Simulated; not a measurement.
# C_O (−2) in a 64-atom cell of Li3VO4 (Pmn2_1), part 2 of 2

How does the lattice of Li3VO4 (Pmn2_1) respond to C_O at charge −2, and which states lie at the filling edge? The model is a cell of 64 host atoms with 1 O taken out and 1 C put in.

Plane-wave PAW DFT, PBEsol and r2SCAN; relaxation and single points of a defect supercell at fixed charge in a uniform background.

So far: The starting structure; Relaxing the atoms, PBEsol.

### Step 3. Single point

Level of this step: plane-wave PAW DFT, PBEsol; single point of a charged defect supercell on the structure relaxed with PBEsol.

This run also reports how far each state near the gap is spread.

Contents of qm2.point/input.yaml:

```yaml
crystal:
  checkpoint: "../qm2.relax.run"
  host: checkpoint
total_charge: -2
basis:
  ecutwfc: 420
  xc_grid: 2
hamiltonian:
  xc: pbesol
kpoints:
  mp_grid: { grid: [1, 1, 1] }
scf:
  occupations: { method: fermi_dirac, width: 0.01 }
  max_iter: 80
output:
  forces: true
  eigenvalues: true
  charged_corrections:
    epsilon: [3.25, 3.13, 3.33]
    static_epsilon: [6.65, 6.29, 7.7]
    defect_position: [0.645462, 0.66861, 0.702971]
  eigenstates: { localisation: true }
  populations: true
checkpoint:
  read: "../qm2.relax.run"
  write: "../qm2.point.run"
  compress: false
  write_wavefunctions: false
  write_every: 100000
```

The run is started by

```sh
$ dft run input.yaml --threads 2 --pin off --max-ram 3768MiB --backend cpu --events-out ev --progress --plain --runs-dir out
```

Numbers of over 12 decimals in the logs are rounded to 6 here.

Output:

```text
[...]
crystal.checkpoint: the structure is that of <dir>, a `relax` run, at its step 9: its result, under pbesol at a charge of -2 e; 64 atoms read, 0 with a starting moment; crystal.structure_sha256 for this input is
[...]
Crystal: 64 atoms, lattice volume = 670.475 Å³
Basis set: ecut = 420 eV, 13091 PW (Γ), exchange–correlation on 144×144×144 points (8 copies of the dense FFT grid, shifted against one another)
Bands: 248, of which v1, the nominal top of the filled ones, is band 184 counted from 1 (183 counted from 0)
Symmetry: 1 space group operations
[...]
k-points: 1
[...]
Stability of the state it starts from, as read at its close in the unpolarized treatment: not read negative (Ritz values of 1 − χ₀K, real part plus size of imaginary part, from 1.2 to 1.3, by its mixing steps under no symmetry)
[...]
iter 1 solved again at ethr=6.60e-12 eV; its pass at ethr=3.10e-3 eV (dr2=2.43e-8 eV) is discarded
[...]
SCF iter   2: F=-45641.119428 eV  HF=-45641.119428 eV  |F-HF|=2.33e-9  |Δ(HF+E_count)|=   7.62e-6  Δρ=1.23e-6  dr2=1.15e-8  ethr=6.59e-12  ⟨swp⟩=3.0  Hψ=609  notcnv=0
SCF 1 converged in 2 iterations: F = -45641.119428 eV  dr2 = 1.15e-8
[...]
SCF converged after 2 iterations
Free energy (F): -45641.119428 eV
[...]
Internal energy: -45641.119428 eV  (E = F + TS)
E sigma→0 (E₀):  -45641.119428 eV
Fermi energy:    6.485196 eV
[...]
--- Forces (eV/Å), atoms counted from 1 ---
  atom   1  Li    -0.00288883    -0.00394004    -0.00255306
  atom   2  Li    -0.00094799     0.00020265    -0.00085320
  [... 7 atoms left out ...]
  atom  10  Li    -0.00186978    -0.00059279    -0.00277432
  [... 2 atoms left out ...]
  atom  13  Li     0.00431690    -0.00373647    -0.00208435
  [... 2 atoms left out ...]
  atom  16  Li     0.00075177     0.00119527     0.01010517
  [... 7 atoms left out ...]
  atom  24  Li     0.00315072     0.00313223    -0.00054153
  [... 7 atoms left out ...]
  atom  32  V     -0.00673005    -0.00181157     0.00632658
  [... 11 atoms left out ...]
  atom  44  O      0.00130762    -0.00253874     0.00053120
  [... 2 atoms left out ...]
  atom  47  O      0.00246024     0.00349766    -0.00250206
  [... 4 atoms left out ...]
  atom  52  C     -0.00268055     0.00004920    -0.01218615
  [... 3 atoms left out ...]
  atom  56  O     -0.00117315    -0.00269898    -0.00226283
  [... 4 atoms left out ...]
  atom  61  O      0.00138813    -0.00111530     0.00333482
  [... 3 atoms left out ...]
  max |Σ_I F_I| component: 1.43e-5 eV/Å
[...]
F Makov-Payne    = n/a  (the rows are of the electrons' constant alone; dft place-levels tells what screens the charge)
[...]
--- Band table (eV) ---
[...]
--- Löwdin populations: 64 sites ---
  site symbol       q [e]
     0     Li      2.2699
     1     Li      2.2666
  [... 7 atoms left out ...]
     9     Li      2.3066
  [... 2 atoms left out ...]
    12     Li      2.2670
  [... 2 atoms left out ...]
    15     Li      2.3025
  [... 7 atoms left out ...]
    23     Li      2.3066
  [... 7 atoms left out ...]
    31      V     11.9653
  [... 11 atoms left out ...]
    43      O      6.8167
  [... 2 atoms left out ...]
    46      O      7.0071
  [... 4 atoms left out ...]
    51      C      5.2325
  [... 3 atoms left out ...]
    55      O      7.0091
  [... 4 atoms left out ...]
    60      O      6.9841
  [... 3 atoms left out ...]
  spilling = 0.006617 (of n_electrons = 368.000000)
```

Wall time 6.6 s (2 threads of Arm Neoverse V1, shared host); peak memory 0.87 GiB; 13 s of CPU time.

From eigenstates.tsv, first k-point; energies on the run's zero. The participation number counts the atoms that a state is spread over, of 64; bands count from 0.

| spin | band | energy (eV) | occupation | participation | largest share on | share |
| --- | --- | --- | --- | --- | --- | --- |
| both | 178 | 3.256 | 2.00 | 6.4 | O61 | 0.26 |
| both | 179 | 3.287 | 2.00 | 5.9 | O56 | 0.30 |
| both | 180 | 3.682 | 2.00 | 4.3 | O47 | 0.32 |
| both | 181 | 5.774 | 2.00 | 3.2 | C52 | 0.48 |
| both | 182 | 5.920 | 2.00 | 4.3 | C52 | 0.43 |
| both | 183 | 6.035 | 2.00 | 4.0 | C52 | 0.45 |
| both | 184 | 6.937 | 0.00 | 3.9 | V31 | 0.48 |
| both | 185 | 6.956 | 0.00 | 3.6 | V31 | 0.51 |
| both | 186 | 7.033 | 0.00 | 5.5 | V30 | 0.39 |
| both | 187 | 7.047 | 0.00 | 4.8 | V30 | 0.42 |
| both | 188 | 7.091 | 0.00 | 10.4 | V25 | 0.19 |

Under PBEsol at the zone centre alone, the highest filled state is spread over 4 of 64 atoms, and the lowest empty one, 0.90 eV above it, is spread over 4 of 64 atoms.

Valence electrons by atom (Löwdin), nearest atoms first, with the excess over far atoms of the same element, which can also hold differences between inequivalent host sites (the log counts sites from 0):

| atom | distance from the centre (Å) | electrons | excess |
| --- | --- | --- | --- |
| C52 | 0.17 | 5.233 | - |
| V32 | 1.83 | 11.965 | 0.262 |
| Li16 | 1.89 | 2.303 | 0.035 |
| Li10 | 2.01 | 2.307 | 0.039 |
| Li24 | 2.02 | 2.307 | 0.039 |
| Li13 | 2.42 | 2.267 | -0.001 |
| O56 | 2.95 | 7.009 | 0.186 |
| O61 | 2.96 | 6.984 | 0.161 |

### Step 4. Single point on the relaxed structure, r2SCAN

r2SCAN on the same structure is run to see how far the result rests on the functional, though not on the errors that semilocal functionals share. This run also reports how far each state near the gap is spread.

qm2.r2scan/input.yaml, as its differences from qm2.point/input.yaml of step 3:

```diff
@@ -5,6 +5,6 @@
 basis:
-  ecutwfc: 420
+  ecutwfc: 500
   xc_grid: 2
 hamiltonian:
-  xc: pbesol
+  xc: r2scan
 kpoints:
@@ -24,4 +24,3 @@
 checkpoint:
-  read: "../qm2.relax.run"
-  write: "../qm2.point.run"
+  write: "../qm2.r2scan.run"
   compress: false
```

Output:

```text
[...]
Crystal: 64 atoms, lattice volume = 670.475 Å³
Basis set: ecut = 500 eV, 16989 PW (Γ), exchange–correlation on 144×144×144 points (8 copies of the dense FFT grid, shifted against one another)
Bands: 248, of which v1, the nominal top of the filled ones, is band 184 counted from 1 (183 counted from 0)
Symmetry: 1 space group operations
[...]
k-points: 1
[...]
SCF iter   1: F=—  HF=-46201.676667 eV  |F-HF|=—  |Δ(HF+E_count)|=         —  Δρ=4.09e-2  dr2=1.81e1  dr2_τ=3.18e0  ethr=1.77e-3  ⟨swp⟩=6.0  Hψ=908  notcnv=0
[...]
SCF iter  15: F=-46199.684207 eV  HF=-46199.684207 eV  |F-HF|=3.20e-8  |Δ(HF+E_count)|=   4.65e-8  Δρ=2.23e-6  dr2=4.87e-8  dr2_τ=2.02e-9  ethr=2.72e-11  ⟨swp⟩=9.0  Hψ=1266  notcnv=0
SCF 1 converged in 15 iterations: F = -46199.684207 eV  dr2 = 4.87e-8
[...]
SCF converged after 15 iterations
Free energy (F): -46199.684207 eV
[...]
[... 2 atoms left out ...]
  atom  47  O     -0.12658157    -0.03375941     0.03959053
  [... 4 atoms left out ...]
  atom  52  C     -0.22390568     0.12380817    -0.04086330
[...]
atom  56  O     -0.02537801     0.13105495     0.03514143
[...]
atom  61  O     -0.02738818     0.02122787    -0.15247897
[...]
max |Σ_I F_I| component: 1.95e-3 eV/Å
[...]
--- Band table (eV) ---
[...]
--- Löwdin populations: 64 sites ---
  site symbol       q [e]
     0     Li      2.2557
     1     Li      2.2523
[...]
9     Li      2.2915
[...]
12     Li      2.2535
[...]
15     Li      2.2873
[...]
23     Li      2.2911
[...]
31      V     11.8778
[...]
43      O      6.8568
[...]
46      O      7.0546
  [... 4 atoms left out ...]
    51      C      5.2823
  [... 3 atoms left out ...]
    55      O      7.0570
  [... 4 atoms left out ...]
    60      O      7.0324
  [... 3 atoms left out ...]
  spilling = 0.006177 (of n_electrons = 368.000000)
[key lines of the parts left out:]
Fermi energy:    6.485801 eV
```

Elapsed: 36 s, on 2 threads; peak memory 1.1 GiB; 71 s of CPU time.

In the SCF lines HF is the Harris–Foulkes energy and dr2 the Hartree energy of the density residual, in eV; the loop may stop once dr2 is under the threshold and the program's other checks hold. Hψ counts applications of the Hamiltonian.

Under r2SCAN at the zone centre alone the largest force component on this structure is 0.38 eV/Å, so it isn't at rest in these settings.

Under r2SCAN at the zone centre alone, the highest filled state is spread over 4 of 64 atoms, and the lowest empty one, 0.97 eV above it, is spread over 3 of 64 atoms.

From the caveats of place-levels on the PBEsol run of this state at the zone centre alone, each cut to its opening words:

- charge −2: how wide its charge is, is not read beside other atoms or cores, and a band state would take no correction
- charge −2: its only k-point is the zone centre, where a defect's energies can be off by tenths of an eV or more
- charge −2: the far atoms show a dipole or second moment of the defect's charge, for which the correction takes or leaves out 0.113 eV: further moments aren't read, and [...]

### Step 5. Summary of results

| Item | Value |
| --- | --- |
| charge | −2 |
| total moment | none, the run has no spin polarisation |
| energy gained in the first finished relaxation of this state as set up | 1.73 eV, from the randomly displaced start |
| largest displacement from the ideal sites (PBEsol) | 0.55 Å |
| neighbours of C52 (PBEsol) | V 1.72, Li 2.00, Li 2.02, Li 2.06, Li 2.26, O 2.79 Å |
| correction by place-levels, image charge and alignment (PBEsol) | 1.26 eV |
| move of C52 off its site | 0.17 Å |
| highest filled state at the first k-point (PBEsol, zone centre alone) | spread over 4 of 64 atoms |
| lowest empty state at the first k-point (PBEsol, zone centre alone) | 0.90 eV above it, spread over 4 of 64 atoms |
| highest filled state at the first k-point (r2SCAN, zone centre alone) | spread over 4 of 64 atoms |
| lowest empty state at the first k-point (r2SCAN, zone centre alone) | 0.97 eV above it, spread over 3 of 64 atoms |

**Reading.** At charge −2 the cell relaxes by 1.73 eV from its start (a figure that depends in part on that start) in its first finished relaxation; after the last one (PBEsol) atoms stand up to 0.55 Å from the ideal sites; at the first k-point (PBEsol, zone centre alone) the highest filled state is spread over 4 of 64 atoms and the lowest empty one lies 0.90 eV above it. place-levels (PBEsol) holds charge −2 at 0 μB, and puts (−1/−2) at 3.91 eV above the valence top, with a gap of 4.12 eV. The energy fell by 1.732 eV from the randomly displaced start; against the sites as typed, Li13 ends farthest off, by 0.55 Å, once the mean shift is taken out. Filled and empty levels lie under 1 eV apart, and no spin-polarised run was made, so a triplet could lie lower. Limits (PBEsol results): sampling at the zone centre alone can move energies of charged and open-shell states by tenths of an eV or more in cells of this size; PBEsol makes the gap too small and tends to spread out bound carriers.

[Logs are printed without paths, hosts, clocks, repeated set-up lines and the standing remarks that a program may print on its own settings, such as how far it seeks lower states.]

[Hosts, paths, dates, database ids (printed as entryN), source tags and the programs' standing remarks are cut or masked in the printed files.]

[A defect's name tells the site on which it was built; relaxed atoms can leave that site.]

[For some hosts the program warned that the k-mesh of the response run may be too coarse for force constants and the static dielectric constant; such warnings are not shown here.]
